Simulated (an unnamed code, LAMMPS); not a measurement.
# In2O3 with crystalline order left by the classical run (100 atoms) in motion

Wanted: a short trajectory of In2O3 with crystalline order left by the classical run (100 atoms) with its pair distributions.

Main program and level: unnamed code; Kohn-Sham DFT, RPBE, PAW (set soft_2), plane waves.

### Step 1. The starting structure

The cell holds 100 atoms: 40 In and 60 O. Its edges and angles: a = 11.200 Å, b = 11.200 Å, c = 11.200 Å, α = 90.0°, β = 90.0°, γ = 90.0°. 100 atoms (40 Sc, 60 O) placed at random at 3.63 g/cm³, melted at 5000 K for 10 ps at fixed volume with the Morse and Coulomb pair potential with partial charges (Pedone, Malavasi, Menziani, Cormack and Segre, J. Phys. Chem. B 110, 11780 (2006)). Quenched from 5000 K to 300 K at 20 K/ps and fixed volume, held 10 ps at zero pressure, then minimised at fixed cell. Then Sc was replaced by In and the cell scaled by 1.038 (the potential has no terms for the new elements, so the cell is a start for a DFT relaxation).

What the set-up can't give: The quench rate of 20 K/ps is orders of magnitude faster than experiment, which tends to freeze in extra defects. The starting topology of bonds comes from the classical model. Only the Γ point is sampled, in a cell whose shortest periodic width is 11 Å.

### Step 2. The classical run that made the cell

A classical potential supplies the starting structure, since it reaches far longer times than DFT.

This step: classical MD, Morse and Coulomb pair potential with partial charges (Pedone, Malavasi, Menziani, Cormack and Segre, J. Phys. Chem. B 110, 11780 (2006)) (LAMMPS 22 Jul 2025 - Update 4).

Contents of in.lmp:

```
# melt-quench of Sc40O60
units metal
atom_style charge
boundary p p p
region box block 0 10.8067 0 10.8067 0 10.8067
create_box 2 box
mass 1 44.9559   # Sc
mass 2 15.9990   # O
create_atoms 1 random 40 332217 NULL overlap 1.5 maxtry 2000
create_atoms 2 random 60 332224 NULL overlap 1.5 maxtry 2000
pair_style hybrid/overlay pedone 5.5 coul/long 8.0
pair_coeff * * coul/long
pair_coeff 1 2 pedone 0.000333 3.144445 3.200000 2.6   # Sc-O
pair_coeff 2 2 pedone 0.042395 1.379316 3.618701 22   # O-O
set type 1 charge 1.8
set type 2 charge -1.2
kspace_style pppm 1.0e-4
neigh_modify delay 0 every 1 check yes
thermo_style custom step time temp pe press density
thermo_modify norm yes
timestep 0.002
thermo 100
min_style cg
minimize 1e-4 1e-4 200 2000
reset_timestep 0
velocity all create 5000 332218 mom yes dist gaussian
fix lim all nve/limit 0.05
fix lan all langevin 5000 5000 0.2 332219 zero yes
thermo 500
run 1000 post no
unfix lim
unfix lan
thermo 833
fix md all nvt temp 5000 5000 0.2
run 5000 post no
unfix md
thermo 11750
fix md all nvt temp 5000 300 0.2
run 117500 post no
unfix md
thermo 1666
fix md all npt temp 300 300 0.2 iso 0 0 2
run 5000 post no
unfix md
thermo 100
min_style cg
minimize 0 1e-3 2000 20000
write_dump all custom glass.dump id type xs ys zs modify sort id
```

On the command line:

```console
$ lmp -in in.lmp -log none -nocite
```

Numbers of over 12 decimals in the logs are rounded to 6 here.

What it wrote:

```text
LAMMPS (22 Jul 2025 - Update 4)
Created orthogonal box = (0 0 0) to (10.8067 10.8067 10.8067)
Created 40 atoms
Created 60 atoms
PPPM initialization ...
  G vector (1/distance) = 0.38321805
  grid = 12 12 12
  estimated relative force accuracy = 5.0347496e-05
   Step          Time           Temp          PotEng         Press         Density
         0   0              0             -2.8374682      1285454.5      3.6290399
        73   0.146          0             -11.136749      67768.836      3.6290399
Minimization stats:
  Stopping criterion = energy tolerance
  Energy initial, next-to-last, final =
      -2.8374681541109  -11.1359971011221  -11.1367485717856
  Force two-norm initial, final = 317.87382 2.2241305
  Iterations, force evaluations = 73 101
   Step          Time           Temp          PotEng         Press         Density
         0   0              5000          -11.136749      121920.23      3.6290399
       500   1              2284.373      -10.926515      102429.78      3.6290399
      1000   2              2255.6309     -10.890424      76087.917      3.6290399
   Step          Time           Temp          PotEng         Press         Density
[... 2 lines left out ...]
      2499   4.998          4279.6887     -10.523537      227100.34      3.6290399
      3332   6.664          4098.5322     -10.579828      220198.99      3.6290399
      4165   8.33           5041.9427     -10.468437      246811.48      3.6290399
      4998   9.996          4634.7715     -10.587997      190340.25      3.6290399
      5831   11.662         5000.718      -10.533534      242233.18      3.6290399
[... 1 line left out ...]
   Step          Time           Temp          PotEng         Press         Density
[... 12 lines left out ...]
   Step          Time           Temp          PotEng         Press         Density
[... 3 lines left out ...]
    128282   256.564        310.49274     -11.360194      4703.3269      3.6364693
    128500   257            286.66584     -11.36589       7776.76        3.645443
   Step          Time           Temp          PotEng         Press         Density
    128500   257            286.66584     -11.365889      7777.6939      3.645443
    128514   257.028        286.66584     -11.40013      -4112.6336      3.645443
Minimization stats:
  Stopping criterion = linesearch alpha is zero
  Energy initial, next-to-last, final =
     -11.3658886920942  -11.4001304302065  -11.4001304302065
  Force two-norm initial, final = 10.532766 0.30459106
  Iterations, force evaluations = 14 61
```

### Step 3. Single point at the start

A single point comes first, to see the forces before anything moves.

Contents of input.yaml:

```yaml
crystal:
  lattice:
    - [11.2005, 0.0, 0.0]
    - [0.0, 11.2005, 0.0]
    - [0.0, 0.0, 11.2005]
  atoms:
    - { symbol: In, position: [0.37801, 0.35837, 0.89852] }
    - { symbol: In, position: [0.39562, 0.46279, 0.39013] }
    - { symbol: In, position: [0.13526, 0.51269, 0.45948] }
    - { symbol: In, position: [0.87251, 0.5376, 0.07004] }
    - { symbol: In, position: [0.62573, 0.39967, 0.13967] }
    - { symbol: In, position: [0.90468, 0.56645, 0.70041] }
    - { symbol: In, position: [0.67574, 0.488, 0.44112] }
    - { symbol: In, position: [0.92346, 0.146, 0.07429] }
    - { symbol: In, position: [0.86334, 0.85382, 0.97751] }
    - { symbol: In, position: [0.62809, 0.62811, 0.9476] }
    - { symbol: In, position: [0.88036, 0.3229, 0.27768] }
    - { symbol: In, position: [0.64316, 0.44096, 0.76432] }
    - { symbol: In, position: [0.43492, 0.9354, 0.94633] }
    - { symbol: In, position: [0.17004, 0.102, 0.83931] }
    - { symbol: In, position: [0.87103, 0.25507, 0.5889] }
    - { symbol: In, position: [0.16853, 0.90207, 0.04691] }
    - { symbol: In, position: [0.14531, 0.82518, 0.74227] }
    - { symbol: In, position: [0.37575, 0.00797, 0.58299] }
    - { symbol: In, position: [0.62212, 0.20944, 0.3575] }
    - { symbol: In, position: [0.40576, 0.95068, 0.28305] }
    - { symbol: In, position: [0.42085, 0.7372, 0.47571] }
    - { symbol: In, position: [0.16518, 0.30739, 0.64674] }
    - { symbol: In, position: [0.44275, 0.27685, 0.63278] }
    - { symbol: In, position: [0.91724, 0.3404, 0.88256] }
    - { symbol: In, position: [0.89246, 0.74211, 0.48037] }
    - { symbol: In, position: [0.1475, 0.20131, 0.37066] }
    - { symbol: In, position: [0.63395, 0.80115, 0.73261] }
    - { symbol: In, position: [0.89222, 0.93906, 0.66045] }
    - { symbol: In, position: [0.12326, 0.61918, 0.94605] }
    - { symbol: In, position: [0.89648, 0.96041, 0.29624] }
    - { symbol: In, position: [0.36732, 0.58178, 0.70619] }
    - { symbol: In, position: [0.15078, 0.8797, 0.42167] }
    - { symbol: In, position: [0.37107, 0.56252, 0.0885] }
    - { symbol: In, position: [0.65729, 0.71282, 0.23185] }
    - { symbol: In, position: [0.16002, 0.69658, 0.23596] }
    - { symbol: In, position: [0.369, 0.1774, 0.11174] }
    - { symbol: In, position: [0.13345, 0.40786, 0.15378] }
    - { symbol: In, position: [0.65183, 0.03957, 0.15715] }
    - { symbol: In, position: [0.64395, 0.99968, 0.5285] }
    - { symbol: In, position: [0.67074, 0.10186, 0.82034] }
    - { symbol: O, position: [0.26354, 0.92547, 0.86627] }
    - { symbol: O, position: [0.48651, 0.51982, 0.86085] }
    - { symbol: O, position: [0.96881, 0.14748, 0.26683] }
    - { symbol: O, position: [0.56335, 0.87246, 0.19536] }
    - { symbol: O, position: [0.04753, 0.58334, 0.12813] }
    - { symbol: O, position: [0.49625, 0.12088, 0.24198] }
    - { symbol: O, position: [0.48652, 0.91443, 0.45665] }
    - { symbol: O, position: [0.30315, 0.79038, 0.32996] }
    - { symbol: O, position: [0.74414, 0.8444, 0.57643] }
    - { symbol: O, position: [0.4537, 0.35359, 0.07401] }
    - { symbol: O, position: [0.05336, 0.99182, 0.7358] }
    - { symbol: O, position: [0.82953, 0.98179, 0.1129] }
    - { symbol: O, position: [0.82169, 0.18024, 0.91493] }
    - { symbol: O, position: [0.07183, 0.26466, 0.80666] }
    - { symbol: O, position: [0.54234, 0.98369, 0.70436] }
    - { symbol: O, position: [0.72282, 0.04359, 0.3566] }
    - { symbol: O, position: [0.33267, 0.98282, 0.10751] }
    - { symbol: O, position: [0.55342, 0.63009, 0.38184] }
    - { symbol: O, position: [0.72428, 0.23484, 0.18445] }
    - { symbol: O, position: [0.25289, 0.86003, 0.58449] }
    - { symbol: O, position: [0.9728, 0.74855, 0.66724] }
    - { symbol: O, position: [0.07371, 0.68605, 0.40842] }
    - { symbol: O, position: [0.82056, 0.57361, 0.52356] }
    - { symbol: O, position: [0.08075, 0.87502, 0.2258] }
    - { symbol: O, position: [0.31219, 0.58151, 0.51403] }
    - { symbol: O, position: [0.77777, 0.91132, 0.82148] }
    - { symbol: O, position: [0.71954, 0.62351, 0.77708] }
    - { symbol: O, position: [0.54239, 0.78878, 0.90451] }
    - { symbol: O, position: [0.321, 0.39619, 0.72131] }
    - { symbol: O, position: [0.48984, 0.71165, 0.64856] }
    - { symbol: O, position: [0.72027, 0.45194, 0.97574] }
    - { symbol: O, position: [0.256, 0.71602, 0.06763] }
    - { symbol: O, position: [0.23662, 0.46406, 0.99525] }
    - { symbol: O, position: [0.77182, 0.31099, 0.43697] }
    - { symbol: O, position: [0.55407, 0.43204, 0.58614] }
    - { symbol: O, position: [0.22436, 0.25147, 0.20391] }
    - { symbol: O, position: [0.95779, 0.34186, 0.08157] }
    - { symbol: O, position: [0.27546, 0.52662, 0.25278] }
    [... 16 atom lines left out ...]
    - { symbol: O, position: [0.55891, 0.26789, 0.78628] }
    - { symbol: O, position: [0.96105, 0.52946, 0.88994] }
    - { symbol: O, position: [0.22017, 0.65855, 0.79054] }
    - { symbol: O, position: [0.52558, 0.15808, 0.51415] }
    - { symbol: O, position: [0.0555, 0.46723, 0.62109] }
    - { symbol: O, position: [0.07366, 0.06081, 0.00403] }
kpoints:
  mp_grid: { grid: [1, 1, 1] }
hamiltonian:
  xc: rpbe
scf:
  occupations: { method: fermi_dirac, width: 0.025 }
output:
  forces: true
  stress: true
```

On the command line:

```console
$ dft run input.yaml --threads 4 --pin off --max-ram 8192MiB --backend cpu --events-out ev --progress --plain --runs-dir out
```

What it wrote:

```text
Engine: dft, aarch64-unknown-linux-gnu
Pseudopotentials: kind: paw
Pseudopotential: In, paw, valence charge 13, recommended cutoff 420 eV (normal), In.paw
Pseudopotential: O, paw, valence charge 6, recommended cutoff 420 eV (normal), O.paw
[... 5 lines on functional and potentials left out ...]
Crystal: 100 atoms, lattice volume = 1405.116 Å³
Basis set: ecut = 420 eV, 27609 PW (Γ), exchange–correlation on 150×150×150 points (8 copies of the dense FFT grid, shifted against one another)
Bands: 540, of which v1, the nominal top of the filled ones, is band 440 counted from 1 (439 counted from 0)
Symmetry: 1 space group operations
Space group: P1 (ITA 1), of the structure as read, at distance tolerance 1.1e-4 Å
k-points: 1
[... 7 lines on functional and potentials left out ...]
Initial density: superposition of atomic densities (neutral atoms: chi_scale 0, normalization atom), corrected by the library's trained network
Initial wavefunctions: pseudopotential atomic-orbital guess
Functional: x = rpbe, c = pbe(β = 0.066725)
SCF iter   1: F=—  HF=-258395.599253 eV  |F-HF|=—  |Δ(HF+E_count)|=         —  Δρ=5.76e-3  dr2=4.45e-1  ethr=1.77e-3  ⟨swp⟩=6.0  Hψ=1988  notcnv=0  defer=3
preconditioner: auto → Resta (q_TF=auto, 2.524 Å⁻¹)  ε∞=4.4  [insulator: Δε(μ)=0.647 eV  Ē_g=15.948 eV  σ=0.025 eV  W_gap=1.00  n_scr=388 (ndim 8)  ℏωp=29.4 eV  f_vac=0.063  D(μ)=0.00/eV (n_scr^D=0)  ε∞_Penn≈4.4]
SCF iter   2: F=—  HF=-258395.510048 eV  |F-HF|=—  |Δ(HF+E_count)|=   8.92e-2  Δρ=2.73e-3  dr2=5.83e-2  ethr=5.06e-5  ⟨swp⟩=2.0  Hψ=1027  notcnv=0  defer=93
SCF iter   3: F=—  HF=-258395.506118 eV  |F-HF|=—  |Δ(HF+E_count)|=   3.93e-3  Δρ=1.10e-3  dr2=1.96e-2  ethr=6.63e-6  ⟨swp⟩=2.0  Hψ=848  notcnv=0  defer=63
automatic band count: iteration 3 solves 510 bands in place of 540: the levels show a gap, and the empty bands left out lie too high to hold charge; the band table lists the bands solved (type scf.n_extra_bands for more)
SCF iter   4: F=—  HF=-258395.506026 eV  |F-HF|=—  |Δ(HF+E_count)|=   9.21e-5  Δρ=4.23e-4  dr2=2.65e-3  ethr=2.23e-6  ⟨swp⟩=2.0  Hψ=840  notcnv=0  defer=63
SCF iter   5: F=—  HF=-258395.506883 eV  |F-HF|=—  |Δ(HF+E_count)|=   8.57e-4  Δρ=2.08e-4  dr2=6.18e-4  ethr=3.01e-7  ⟨swp⟩=2.0  Hψ=887  notcnv=0  defer=63
SCF iter   6: F=—  HF=-258395.507348 eV  |F-HF|=—  |Δ(HF+E_count)|=   4.66e-4  Δρ=7.96e-5  dr2=1.03e-4  ethr=7.02e-8  ⟨swp⟩=2.0  Hψ=887  notcnv=0  defer=63
SCF iter   7: F=—  HF=-258395.507500 eV  |F-HF|=—  |Δ(HF+E_count)|=   1.52e-4  Δρ=6.87e-5  dr2=6.34e-5  ethr=1.17e-8  ⟨swp⟩=2.0  Hψ=886  notcnv=0  defer=63
SCF iter   8: F=—  HF=-258395.505299 eV  |F-HF|=—  |Δ(HF+E_count)|=   2.20e-3  Δρ=1.42e-5  dr2=2.81e-6  ethr=7.21e-9  ⟨swp⟩=2.0  Hψ=886  notcnv=0  defer=63
SCF iter   9: F=—  HF=-258395.505306 eV  |F-HF|=—  |Δ(HF+E_count)|=   6.71e-6  Δρ=1.34e-5  dr2=2.32e-6  ethr=3.20e-10  ⟨swp⟩=2.0  Hψ=887  notcnv=0  defer=63
SCF iter  10: F=—  HF=-258395.505306 eV  |F-HF|=—  |Δ(HF+E_count)|=   3.92e-8  Δρ=4.69e-6  dr2=3.10e-7  ethr=2.64e-10  ⟨swp⟩=2.0  Hψ=881  notcnv=0  defer=63
SCF iter  11: F=-258395.505306 eV  HF=-258395.505306 eV  |F-HF|=5.19e-8  |Δ(HF+E_count)|=   4.34e-7  Δρ=1.59e-6  dr2=3.87e-8  ethr=1.14e-11  ⟨swp⟩=4.0  Hψ=1571  notcnv=0
SCF 1 converged in 11 iterations: F = -258395.505306 eV  dr2 = 3.87e-8
  greatest PAW one-centre occupation: 0.990 electrons in one spin orbital (limit 2), on the In atom at site 9 (counted from 0), in its partial waves of l = 2
SCF converged after 11 iterations
Free energy (F): -258395.505306 eV
Harris-Foulkes:  -258395.505306 eV  (|F-HF|=5.19e-8)
Internal energy: -258395.505276 eV  (E = F + TS)
E sigma→0 (E₀):  -258395.505291 eV
Entropy (-TS):   -0.000030 eV (-0.000 meV/atom)
Fermi energy:    8.275144 eV
--- Per-component energies (eV) ---
  E_band       = -873.847501
  E_kinetic    = 20272.681981
  E_local      = -65881.579119  (includes V_loc(G=0)·N_el)
  E_nonlocal   = 17672.654236
  E_hartree    = 25587.273972
  E_xc         = -12997.301476
  E_vxc        = -9519.765610  (∫ρ·V_xc dr)
  E_paw        = -176325.032468  (= ΣΔE_a)
  E_vpaw       = -14592.527532  (= ΣTr[D̂ρ^β])
  E_aug_tail   = 0.143970  (compensation charges beyond the density's cutoff)
  E_ewald      = -66725.786542
  E_core_change = 1.440170  (= ΣΔE_core)
  E_smearing   = -0.000030  (= −TS)
  E_closure    = -0.000000  (closes the sum)
  Σ components = -258395.505306   (vs F -258395.505306, Δ=0.00e0)
--- Forces (eV/Å), atoms counted from 1 ---
  atom   1  In     0.31385747    -0.56425155    -0.01437443
  atom   2  In     0.25688068    -0.25086093    -0.03599623
  atom   3  In    -0.79333478     0.03334544     0.34300808
  atom   4  In    -0.15287034     0.22842866     0.29364426
  atom   5  In     0.08911103    -0.28788447    -0.67326185
  atom   6  In     0.14414108     0.32929423    -0.12349931
  atom   7  In     0.15751155     0.49609469     0.59178687
  atom   8  In     0.58588510    -0.25666613    -0.43354703
  atom   9  In     0.18571645    -0.23642908    -0.44930000
  atom  10  In    -0.14610735     0.40704009     0.12682958
  atom  11  In     0.01031253     0.17008491     0.35028718
  atom  12  In    -0.44565492    -0.38541821    -0.40585173
  atom  13  In     0.68026510    -0.35948156    -0.17511235
  atom  14  In    -0.47051267     0.28552814     0.41976246
[...]
atom  99  O      0.01968460     0.07559969    -0.01248287
  atom 100  O      0.06911376    -0.08247001    -0.07977059
  max |Σ_I F_I| component: 4.59e-5 eV/Å
--- Stress (GPa, compression-positive) ---
       -0.045171       0.802099       0.660315
        0.802099       4.559635      -1.388807
        0.660315      -1.388807       4.738028
  P = ⅓ Tr σ = 3.0842 GPa (30.842 kbar)
```

Run time: 22 s. Hardware: 4 threads of Arm Neoverse V2, shared host; peak memory 2.2 GiB; 85 s of CPU time.

The column dr2 measures how far the density is from self-consistency, as an energy; F and HF (Harris–Foulkes) agree once it is small.

The run gave:

```
free energy            : -258395.5053 eV
free energy per atom   : -2583.9551 eV/atom
SCF cycles             : 11
pressure               : 3.084 GPa
r.m.s. force component : 0.2741 eV/Å
longest force          : 1.2 eV/Å
Fermi energy           : 8.275 eV
```

The r.m.s. force component of 0.27 eV/Å and the pressure of 3.1 GPa set the starting point.

Neighbours are counted within 2.77 Å (O-In).

Length of the force by element and coordination:

| element | coordination | atoms | mean length of the force (eV/Å) | spread | least | most |
| --- | --- | --- | --- | --- | --- | --- |
| In | all | 40 | 0.602 | 0.235 | 0.241 | 1.20 |
| In | 4 | 3 | 0.597 | 0.14 | 0.460 | 0.789 |
| In | 5 | 7 | 0.681 | 0.230 | 0.361 | 0.997 |
| In | 6 | 30 | 0.584 | 0.240 | 0.241 | 1.20 |
| O | all | 60 | 0.287 | 0.122 | 0.0791 | 0.619 |
| O | 3 | 16 | 0.256 | 0.126 | 0.0791 | 0.519 |
| O | 4 | 41 | 0.302 | 0.121 | 0.083 | 0.619 |
| O | 5 | 3 | 0.24 | 0.0252 | 0.208 | 0.270 |

(Continued in part 2 of 3.)

[Logs are printed without paths, hosts, clocks, repeated set-up lines and the standing remarks that a program may print on its own settings, such as how far it seeks lower states.]

[Hosts, paths, dates, database ids (printed as entryN), source tags and the programs' standing remarks are cut or masked in the printed files.]
